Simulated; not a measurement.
**The self-interstitial H_i (6-fold void) in MgH2 (Pbcn) at charge 0**

Aim: the structure, spin and electronic states of H_i (6-fold void) in MgH2 (Pbcn) with charge 0. The model is a cell of 24 host atoms with 1 H put in.

Main program and level: unnamed code; plane-wave PAW DFT, PBEsol; relaxation and single points of a defect supercell.

## Step 1: Set-up

The cell holds 25 atoms: 8 Mg and 17 H. Cell: a = 7.283 Å, b = 6.632 Å, c = 7.009 Å, α = 64.5°, β = 55.3°, γ = 60.3°. It derives from MgH2 (space group Pbcn). Nearest the centre at fractional (0.812, 0.938, 0.062): H25 at 0.00 Å, H24 at 1.93 Å, H17 at 1.93 Å, H11 at 1.96 Å, H14 at 1.96 Å, H10 at 2.02 Å, H16 at 2.02 Å, Mg1 at 2.25 Å.

The host's dielectric constants go in as inputs: (4.22, 4.33, 4.33) for the electrons alone, (11.82, 11.39, 11.84) with the ions, computed on the host (DFPT, PBEsol).

The cell's shortest repeat is 6.6 Å.

The run is spin-polarised, with the moment locked to 1 μB.

## Step 2: Relaxation, PBEsol

Each atom starts 0.03 Å or so off its site in a random direction: a symmetric start keeps its symmetry, and would miss off-centre moves and Jahn–Teller distortions. Forces are taken on a 2×2×2 shifted mesh. The electron count is odd, so at least one spin is unpaired; this run locks the moment at 1 μB.

The input, q0_M1.relax/input.yaml:

```yaml
crystal:
  lattice:
    - [0.0, 5.39320661, 4.89433748]
    - [4.47589773, 0.0, 4.89433748]
    - [4.47589773, 5.39320661, 0.0]
  atoms:
    - { symbol: Mg, position: [0.04022952, 0.70977048, 0.79022952] }
    - { symbol: Mg, position: [0.54022952, 0.20977048, 0.29022952] }
    - { symbol: Mg, position: [0.45977048, 0.79022952, 0.20977048] }
    - { symbol: Mg, position: [0.95977048, 0.29022952, 0.70977048] }
    - { symbol: Mg, position: [0.45977048, 0.79022952, 0.70977048] }
    - { symbol: Mg, position: [0.95977048, 0.29022952, 0.20977048] }
    - { symbol: Mg, position: [0.04022952, 0.70977048, 0.29022952] }
    - { symbol: Mg, position: [0.54022952, 0.20977048, 0.79022952] }
    - { symbol: H, position: [0.29252163, 0.1285889, 0.60142064] }
    - { symbol: H, position: [0.79252163, 0.6285889, 0.10142064] }
    - { symbol: H, position: [0.47746883, 0.10142064, 0.1285889] }
    - { symbol: H, position: [0.97746883, 0.60142064, 0.6285889] }
    - { symbol: H, position: [0.3785889, 0.54252163, 0.22746883] }
    - { symbol: H, position: [0.8785889, 0.04252163, 0.72746883] }
    - { symbol: H, position: [0.35142064, 0.72746883, 0.54252163] }
    - { symbol: H, position: [0.85142064, 0.22746883, 0.04252163] }
    - { symbol: H, position: [0.14857936, 0.77253117, 0.95747837] }
    - { symbol: H, position: [0.64857936, 0.27253117, 0.45747837] }
    - { symbol: H, position: [0.1214111, 0.95747837, 0.27253117] }
    - { symbol: H, position: [0.6214111, 0.45747837, 0.77253117] }
    - { symbol: H, position: [0.02253117, 0.39857936, 0.3714111] }
    - { symbol: H, position: [0.52253117, 0.89857936, 0.8714111] }
    - { symbol: H, position: [0.20747837, 0.3714111, 0.89857936] }
    - { symbol: H, position: [0.70747837, 0.8714111, 0.39857936] }
  supercell: [1, 1, 1]
  defects:
    - { interstitial: { symbol: H, position: [0.81216, 0.93784, 0.06216] } }
basis:
  ecutwfc: 420
  xc_grid: 2
hamiltonian:
  xc: pbesol
  pseudopotentials: { kind: paw, paw: { folder: soft_1 }, xc_functional: pbe }
kpoints:
  mp_grid: { grid: [2, 2, 2], shift: [0.5, 0.5, 0.5] }
magnetization:
  spin_polarized: true
  initial_magnetization: 1
  spin_locking: { lock_magnetization: hard }
scf:
  occupations: { method: fixed }
  max_iter: 100
output:
  forces: true
  charged_corrections:
    epsilon: [4.22, 4.33, 4.33]
    static_epsilon: [11.82, 11.39, 11.84]
relax:
  f_tol: 0.01
  max_steps: 80
  random_displacement: { amplitude: 0.03, seed: 8663 }
checkpoint:
  write: "../q0_M1.relax.run"
  compress: false
  write_wavefunctions: true
  write_every: 100000
```

Run with:

```sh
$ dft run input.yaml --threads 4 --pin off --max-ram 15073MiB --backend cpu --events-out ev --progress --plain --runs-dir out
```

Numbers of over 12 decimals in the logs are rounded to 6 here.

The log of the run:

```text
[... repeated set-up lines and file paths are left out, and long positions are rounded to six places ...]
Engine: dft, aarch64-unknown-linux-gnu
Pseudopotentials: kind: paw
Pseudopotential: Mg, paw, valence charge 10, recommended cutoff 420 eV (normal), soft_1/Mg.paw
Pseudopotential: H, paw, valence charge 1, recommended cutoff 420 eV (normal), soft_1/H.paw
Functional definition: PBEsol
  exchange = pbesol_x
  correlation = pbesol_c
Crystal: 25 atoms, lattice volume = 236.293 Å³
Basis set: ecut = 420 eV, 4601 PW (Γ), exchange–correlation on 100×90×96 points (8 copies of the dense FFT grid, shifted against one another)
Bands: 74, of which v1, the nominal top of the filled ones, is band 49 counted from 1 (48 counted from 0)
Symmetry: 1 space group operations
k-points: 4 of 8 (time reversal used)
Non-local potential: Mg, projectors of the file, l = 0: 3, l = 1: 2, l = 2: 1
Non-local potential: H, projectors of the file, l = 0: 2, l = 1: 1
PAW form: soft (Blöchl's): semilocal exchange-correlation on the pseudo side does not see the compensation charge
PAW frozen core: Mg, regenerated for the run's functional, and the local potential with it (the file was generated under x = pbe(κ = 0.804, μ = 0.219515), c = pbe(β = 0.066725))
PAW one-centre angular grid: Mg, 110 points (default); XC on 64 Gauss nodes
PAW one-centre angular grid: H, 110 points (default); XC on 64 Gauss nodes
Initial density: superposition of atomic densities (chi_scale 0.1, normalization cell, long waves kept (reshape's long-wave potential 0.01 eV rms))
Starting moments: Σ|m| = 1 μB on 25 of 25 sites
Initial wavefunctions: pseudopotential atomic-orbital guess
Functional: x = pbesol(κ = 0.804, μ = 0.123457), c = pbesol(β = 0.046)
SCF iter   1: F=—  HF=-15569.078986 eV  |F-HF|=—  |Δ(HF+E_count)|=         —  Δρ=4.12e-2 (↑4.12e-2 ↓3.90e-2)  dr2=1.28e1  dr2_m=1.90e-1  M=1.000 μB ∫|m|=1.004 μB  β_m=0.30  ethr=3.10e-3  ⟨swp⟩=4.5  Hψ=1876  notcnv=0  defer=168
preconditioner: auto → Resta (q_TF=auto, 2.352 Å⁻¹)  ε∞=2.6  [insulator: Δε(μ)=2.324 eV  Ē_g=10.901 eV  n_scr=60 (ndim 8)  ℏωp=13.9 eV  f_vac=0.000  ε∞_Penn≈2.6]
spin=Collinear: Resta preconditioning applied to the charge; magnetization (m = ρ↑ − ρ↓) channel mixes plain (no charge-response kernel on spin).
SCF iter   2: F=—  HF=-15566.687154 eV  |F-HF|=—  |Δ(HF+E_count)|=    2.39e0  Δρ=2.79e-2 (↑2.79e-2 ↓2.66e-2)  dr2=6.16e0  dr2_m=1.05e-1  M=1.000 μB ∫|m|=1.006 μB  β_m=0.64  ethr=3.10e-3  ⟨swp⟩=2.0  Hψ=679  notcnv=0  defer=181
SCF iter   3: F=—  HF=-15564.553704 eV  |F-HF|=—  |Δ(HF+E_count)|=    2.13e0  Δρ=2.69e-3 (↑2.69e-3 ↓2.55e-3)  dr2=2.73e-2  dr2_m=1.72e-3  M=1.000 μB ∫|m|=1.031 μB  β_m=0.76  ethr=3.10e-3  ⟨swp⟩=2.5  Hψ=632  notcnv=0  defer=155
SCF iter   4: F=—  HF=-15564.569773 eV  |F-HF|=—  |Δ(HF+E_count)|=   1.61e-2  Δρ=6.79e-4 (↑6.79e-4 ↓6.03e-4)  dr2=1.52e-3  dr2_m=1.73e-4  M=1.000 μB ∫|m|=1.037 μB  β_m=0.84  ethr=2.81e-5  ⟨swp⟩=2.5  Hψ=789  notcnv=0  defer=186
SCF iter   5: F=—  HF=-15564.571128 eV  |F-HF|=—  |Δ(HF+E_count)|=   1.35e-3  Δρ=6.92e-5 (↑5.37e-5 ↓6.92e-5)  dr2=1.92e-5  dr2_m=4.09e-6  M=1.000 μB ∫|m|=1.039 μB  β_m=0.91  ethr=1.56e-6  ⟨swp⟩=2.4  Hψ=885  notcnv=0  defer=188
SCF iter   6: F=—  HF=-15564.571149 eV  |F-HF|=—  |Δ(HF+E_count)|=   2.16e-5  Δρ=2.03e-5 (↑2.03e-5 ↓1.51e-5)  dr2=1.50e-6  dr2_m=3.15e-7  M=1.000 μB ∫|m|=1.039 μB  β_m=0.96  ethr=2.58e-9  ⟨swp⟩=4.5  Hψ=1536  notcnv=0
SCF iter   7: F=-15564.571151 eV  HF=-15564.571151 eV  |F-HF|=3.26e-9  |Δ(HF+E_count)|=   1.43e-6  Δρ=2.33e-6 (↑2.33e-6 ↓2.02e-6)  dr2=3.27e-8  dr2_m=1.74e-9  M=1.000 μB ∫|m|=1.039 μB  ethr=1.55e-9  ⟨swp⟩=3.5  Hψ=1376  notcnv=0
SCF 1 converged in 7 iterations: F = -15564.571151 eV  dr2 = 3.27e-8
  greatest PAW one-centre occupation: 1.000 electrons in one spin orbital (limit 2), on the Mg atom at site 3 (counted from 0), in its partial waves of l = 0
relax step   1: F+E_penalty+E_count = -15564.57115064 eV  Δ(F+E_penalty+E_count) = +0.000e0 eV  max|allowed force component| = 2.747e-1 eV/Å  Δτ_max = 0.0000 Å  (7 SCF iters, dr2 threshold 2.50e-6 eV, accepted)
[... the SCF cycles and remarks between the steps are left out from here to the last step ...]
relax step   2: F+E_penalty+E_count = -15564.64371728 eV  Δ(F+E_penalty+E_count) = -7.257e-2 eV  max|allowed force component| = 1.094e-1 eV/Å  Δτ_max = 0.1518 Å  (6 SCF iters, dr2 threshold 4.72e-6 eV, accepted)
relax step   3: F+E_penalty+E_count = -15564.66620567 eV  Δ(F+E_penalty+E_count) = -2.249e-2 eV  max|allowed force component| = 7.075e-2 eV/Å  Δτ_max = 0.1635 Å  (7 SCF iters, dr2 threshold 7.48e-7 eV, accepted)
relax step   4: F+E_penalty+E_count = -15564.66898983 eV  Δ(F+E_penalty+E_count) = -2.784e-3 eV  max|allowed force component| = 9.287e-3 eV/Å  Δτ_max = 0.0657 Å  (5 SCF iters, dr2 threshold 7.94e-7 eV, accepted)
iter 1 solved again at ethr=4.45e-11 eV; its pass at ethr=3.10e-3 eV (dr2=4.32e-8 eV) is discarded
SCF iter   1: F=—  HF=-15564.668990 eV  |F-HF|=—  |Δ(HF+E_count)|=         —  Δρ=2.41e-6 (↑2.41e-6 ↓2.01e-6)  dr2=4.32e-8  dr2_m=3.04e-9  M=1.000 μB ∫|m|=1.039 μB  β_m=0.30  ethr=4.45e-11  ⟨swp⟩=1.0  Hψ=1545  notcnv=0  defer=148
iter 2 did not close the SCF: its close was put off for a magnetic moment that had not settled (scf_convergence_deferred on its scf_iter line)
SCF iter   2: F=-15564.668990 eV  HF=-15564.668990 eV  |F-HF|=7.63e-9  |Δ(HF+E_count)|=   6.76e-9  Δρ=1.87e-6 (↑1.87e-6 ↓1.56e-6)  dr2=2.63e-8  dr2_m=1.77e-9  M=1.000 μB ∫|m|=1.039 μB  β_m=0.65  ethr=4.45e-11  ⟨swp⟩=2.0  Hψ=1012  notcnv=0
SCF iter   3: F=-15564.668990 eV  HF=-15564.668990 eV  |F-HF|=5.09e-11  |Δ(HF+E_count)|=   1.09e-8  Δρ=1.29e-7 (↑1.29e-7 ↓1.17e-7)  dr2=1.30e-10  dr2_m=7.17e-12  M=1.000 μB ∫|m|=1.039 μB  ethr=2.71e-11  ⟨swp⟩=2.0  Hψ=1424  notcnv=0
SCF 5 converged in 3 iterations: F = -15564.668990 eV  dr2 = 1.30e-10
relax step   5: F+E_penalty+E_count = -15564.66898984 eV  Δ(F+E_penalty+E_count) = -5.894e-9 eV  max|allowed force component| = 9.262e-3 eV/Å  Δτ_max = 0.0000 Å  (3 SCF iters, accepted)
NSCF: frozen V_eff on 4 k-points
the band table was solved once a step of the walk had ended and its energy, with any forces and stress, was formed, with the checks that follow a solve (3257 applications of the Hamiltonian). They found nothing against the state; [...]
SCF converged after 3 iterations
Magnetization: 1.0000 μB (49.0000 up, 48.0000 down)
Absolute magnetization: 1.0384 μB (∫|ρ↑−ρ↓|, with the PAW one-centre terms)
Spin contamination: 0.0032 ħ² per cell (⟨S²⟩ above its minimum at these occupations)
Per-site moments (μB) at R_I (Å): [(0.000733359, 0.786371), (0.000689489, 0.786521), (0.00188498, 0.783527), [... 22 left out ...]
Free energy (F): -15564.668990 eV
Harris-Foulkes:  -15564.668990 eV  (|F-HF|=5.09e-11)
Internal energy: -15564.668990 eV  (E = F + TS)
E sigma→0 (E₀):  -15564.668990 eV
Fermi energy:    3.764349 (↑ 3.764349, ↓ 2.110633) eV
--- Per-component energies (eV) ---
  E_band       = -2963.364112
  E_kinetic    = 793.475287
  E_local      = -14313.198127  (includes V_loc(G=0)·N_el)
  E_nonlocal   = 1570.832153
  E_hartree    = 4902.922068
  E_xc         = -362.418894
  E_vxc        = -471.074823  (∫ρ·V_xc dr)
  E_paw        = -2327.209613  (= ΣΔE_a)
  E_vpaw       = -349.224188  (= ΣTr[D̂ρ^β])
  E_aug_tail   = -0.018601  (compensation charges beyond the density's cutoff)
  E_ewald      = -5829.524162
  E_core_change = 0.470899  (= ΣΔE_core)
  E_smearing   = -0.000000  (= −TS)
  E_closure    = 0.000000  (closes the sum)
  Σ components = -15564.668990   (vs F -15564.668990, Δ=0.00e0)
--- Forces (eV/Å), atoms counted from 1 ---
  atom   1  Mg     0.00361099     0.00535825     0.00060405
  atom   2  Mg    -0.00207821     0.00758798    -0.00145318
  atom   3  Mg     0.00189435     0.00549272    -0.00331371
  atom   4  Mg    -0.00573027     0.00584250    -0.00047833
  atom   5  Mg     0.00190516    -0.00582237     0.00302647
  atom   6  Mg     0.00288090     0.00926153    -0.00158282
  atom   7  Mg    -0.00106628    -0.00439584    -0.00019178
  atom   8  Mg    -0.00239430    -0.00824420     0.00163383
  atom   9  H      0.00490305    -0.00112976    -0.00108253
  atom  10  H     -0.00439458    -0.00310514     0.00078266
  atom  11  H      0.00037805    -0.00484473     0.00088370
  atom  12  H     -0.00083418    -0.00168776     0.00279491
  atom  13  H      0.00173851    -0.00303701    -0.00350845
  atom  14  H      0.00012193    -0.00239165    -0.00107638
  atom  15  H     -0.00430692     0.00052506    -0.00091815
  atom  16  H      0.00222114    -0.00245116     0.00310027
  atom  17  H     -0.00450724    -0.00290106     0.00113828
  atom  18  H      0.00079197    -0.00107372     0.00240935
  atom  19  H     -0.00135437     0.00046525    -0.00066691
  atom  20  H      0.00299784     0.00251953     0.00038599
  atom  21  H      0.00207672     0.00088831     0.00234594
  atom  22  H     -0.00314754     0.00279367     0.00021280
  atom  23  H     -0.00046767    -0.00128454    -0.00149783
  atom  24  H      0.00393056    -0.00344027    -0.00403609
  atom  25  H      0.00082479     0.00506579     0.00048827
  max |Σ_I F_I| component: 8.61e-6 eV/Å
--- Band table (eV; the first three rows and the last of 8) ---
  k-point 0 ↑: bands = ["-71.0654", "-71.0635", "-71.0537", "-71.0469", [... 66 left out ...] "12.7476", "12.9805", "13.1098", "13.3961"]
  k-point 1 ↑: bands = ["-71.0654", "-71.0635", "-71.0537", "-71.0469", [... 66 left out ...] "12.8815", "12.9301", "13.3260", "13.7172"]
  [... further k-points left out ...]
--- Relaxed structure (5 steps of the walk, 5 accepted, 0 SCFs on fresh bases) ---
  F+E_penalty+E_count = -15564.66898984 eV   max|allowed force component| = 9.262e-3 eV/Å
  atoms:
    - { symbol: Mg, position: [0.035720, 0.712682, 0.791245] }
    - { symbol: Mg, position: [0.540683, 0.209509, 0.286078] }
    - { symbol: Mg, position: [0.457885, 0.790286, 0.210684] }
    - { symbol: Mg, position: [0.960148, 0.290200, 0.708349] }
    - { symbol: Mg, position: [0.461931, 0.787178, 0.712515] }
    - { symbol: Mg, position: [0.960025, 0.289008, 0.210613] }
    - { symbol: Mg, position: [0.039288, 0.709929, 0.289707] }
    - { symbol: Mg, position: [0.537358, 0.211855, 0.788001] }
    - { symbol: H, position: [0.292794, 0.127633, 0.600495] }
    - { symbol: H, position: [0.788953, 0.622572, 0.101888] }
    - { symbol: H, position: [0.459778, 0.109514, 0.132878] }
    - { symbol: H, position: [0.976345, 0.602377, 0.627838] }
    - { symbol: H, position: [0.377722, 0.542678, 0.225733] }
    - { symbol: H, position: [0.882681, 0.047109, 0.709289] }
    - { symbol: H, position: [0.350204, 0.728045, 0.543253] }
    - { symbol: H, position: [0.851236, 0.235337, 0.039509] }
    - { symbol: H, position: [0.156878, 0.766602, 0.954571] }
    - { symbol: H, position: [0.646822, 0.272051, 0.455368] }
    - { symbol: H, position: [0.120880, 0.956739, 0.267949] }
    - { symbol: H, position: [0.621855, 0.453537, 0.774431] }
    - { symbol: H, position: [0.017074, 0.403459, 0.371336] }
    - { symbol: H, position: [0.523359, 0.899375, 0.872559] }
    - { symbol: H, position: [0.204697, 0.374680, 0.897806] }
    - { symbol: H, position: [0.704179, 0.870988, 0.407777] }
    - { symbol: H, position: [0.829281, 0.919264, 0.079960] }
```

Wall time 13 s (4 threads of Arm Neoverse V2, shared host); peak memory 0.69 GiB.

Relaxation path:

```csv
step,energy less that of the first step (eV),largest force component (eV/Å)
1,0.0000,0.2747
2,-0.0726,0.1094
3,-0.0951,0.0707
4,-0.0978,0.0093
5,-0.0978,0.0093
```

The atoms that moved most (Å, from the sites as typed, ahead of the random displacement, the mean shift of all atoms taken out):

```csv
atom,dx,dy,dz,length
H25,-0.002,0.192,-0.003,0.192
H14,-0.059,-0.072,0.046,0.105
H11,0.057,-0.069,-0.043,0.099
H24,0.041,0.035,-0.014,0.056
H17,-0.038,0.033,0.015,0.053
H10,-0.023,-0.013,-0.043,0.051
H16,0.023,-0.014,0.041,0.049
H21,0.023,-0.026,0.001,0.035
```

The relaxed structure:

```xyz
25
Lattice="0.0000 5.3932 4.8943 4.4759 0.0000 4.8943 4.4759 5.3932 0.0000" Properties=species:S:1:pos:R:3 pbc="T T T"
Mg    6.7314    4.4600    3.6629
Mg    2.2182    4.4589    3.6717
Mg    4.4802    3.6057    6.1090
Mg    4.4694    8.9985    6.1196
Mg    6.7125    6.3340    6.1136
Mg    2.2363    6.3135    6.1132
Mg    4.4743    1.7743    3.6669
Mg    4.4753    7.1479    3.6669
H     3.2590    4.8177    2.0577
H     3.2426    4.8045    6.9085
H     1.0849    3.1963    2.7863
H     5.5063    8.6517    7.7268
H     3.4393    3.2546    4.5047
H     3.3856    8.5858    4.5507
H     5.6902    4.8186    5.2773
H     1.2302    4.8040    5.3181
H     7.7038    5.9943    4.5198
H     3.2559    5.9443    4.4973
H     5.4816    2.0970    5.2742
H     5.4963    7.5305    5.2633
H     3.4679    2.0948    2.0582
H     7.9310    7.5285    6.9633
H     5.6955    5.9460    2.8357
H     5.7236    5.9970    7.7094
H     4.4724    4.9037    8.5580
```

The largest force component ends at 0.0093 eV/Å, within the tolerance of 0.01 eV/Å. The energy fell by 0.10 eV, counted from the randomly displaced start.

Neighbours of H25 at the end:

```csv
atom,distance (Å)
H17,1.863
H24,1.866
H10,2.060
H16,2.066
H11,2.207
H14,2.213
Mg1,2.261
Mg7,2.264
Mg2,2.266
```

(Continued in part 2 of 2.)

[Logs are printed without paths, hosts, clocks, repeated set-up lines and the standing remarks that a program may print on its own settings, such as how far it seeks lower states.]

[Hosts, paths, dates, database ids (printed as entryN), source tags and the programs' standing remarks are cut or masked in the printed files.]

[A defect's name tells the site on which it was built; relaxed atoms can leave that site.]

[For some hosts the program warned that the k-mesh of the response run may be too coarse for force constants and the static dielectric constant; such warnings are not shown here.]
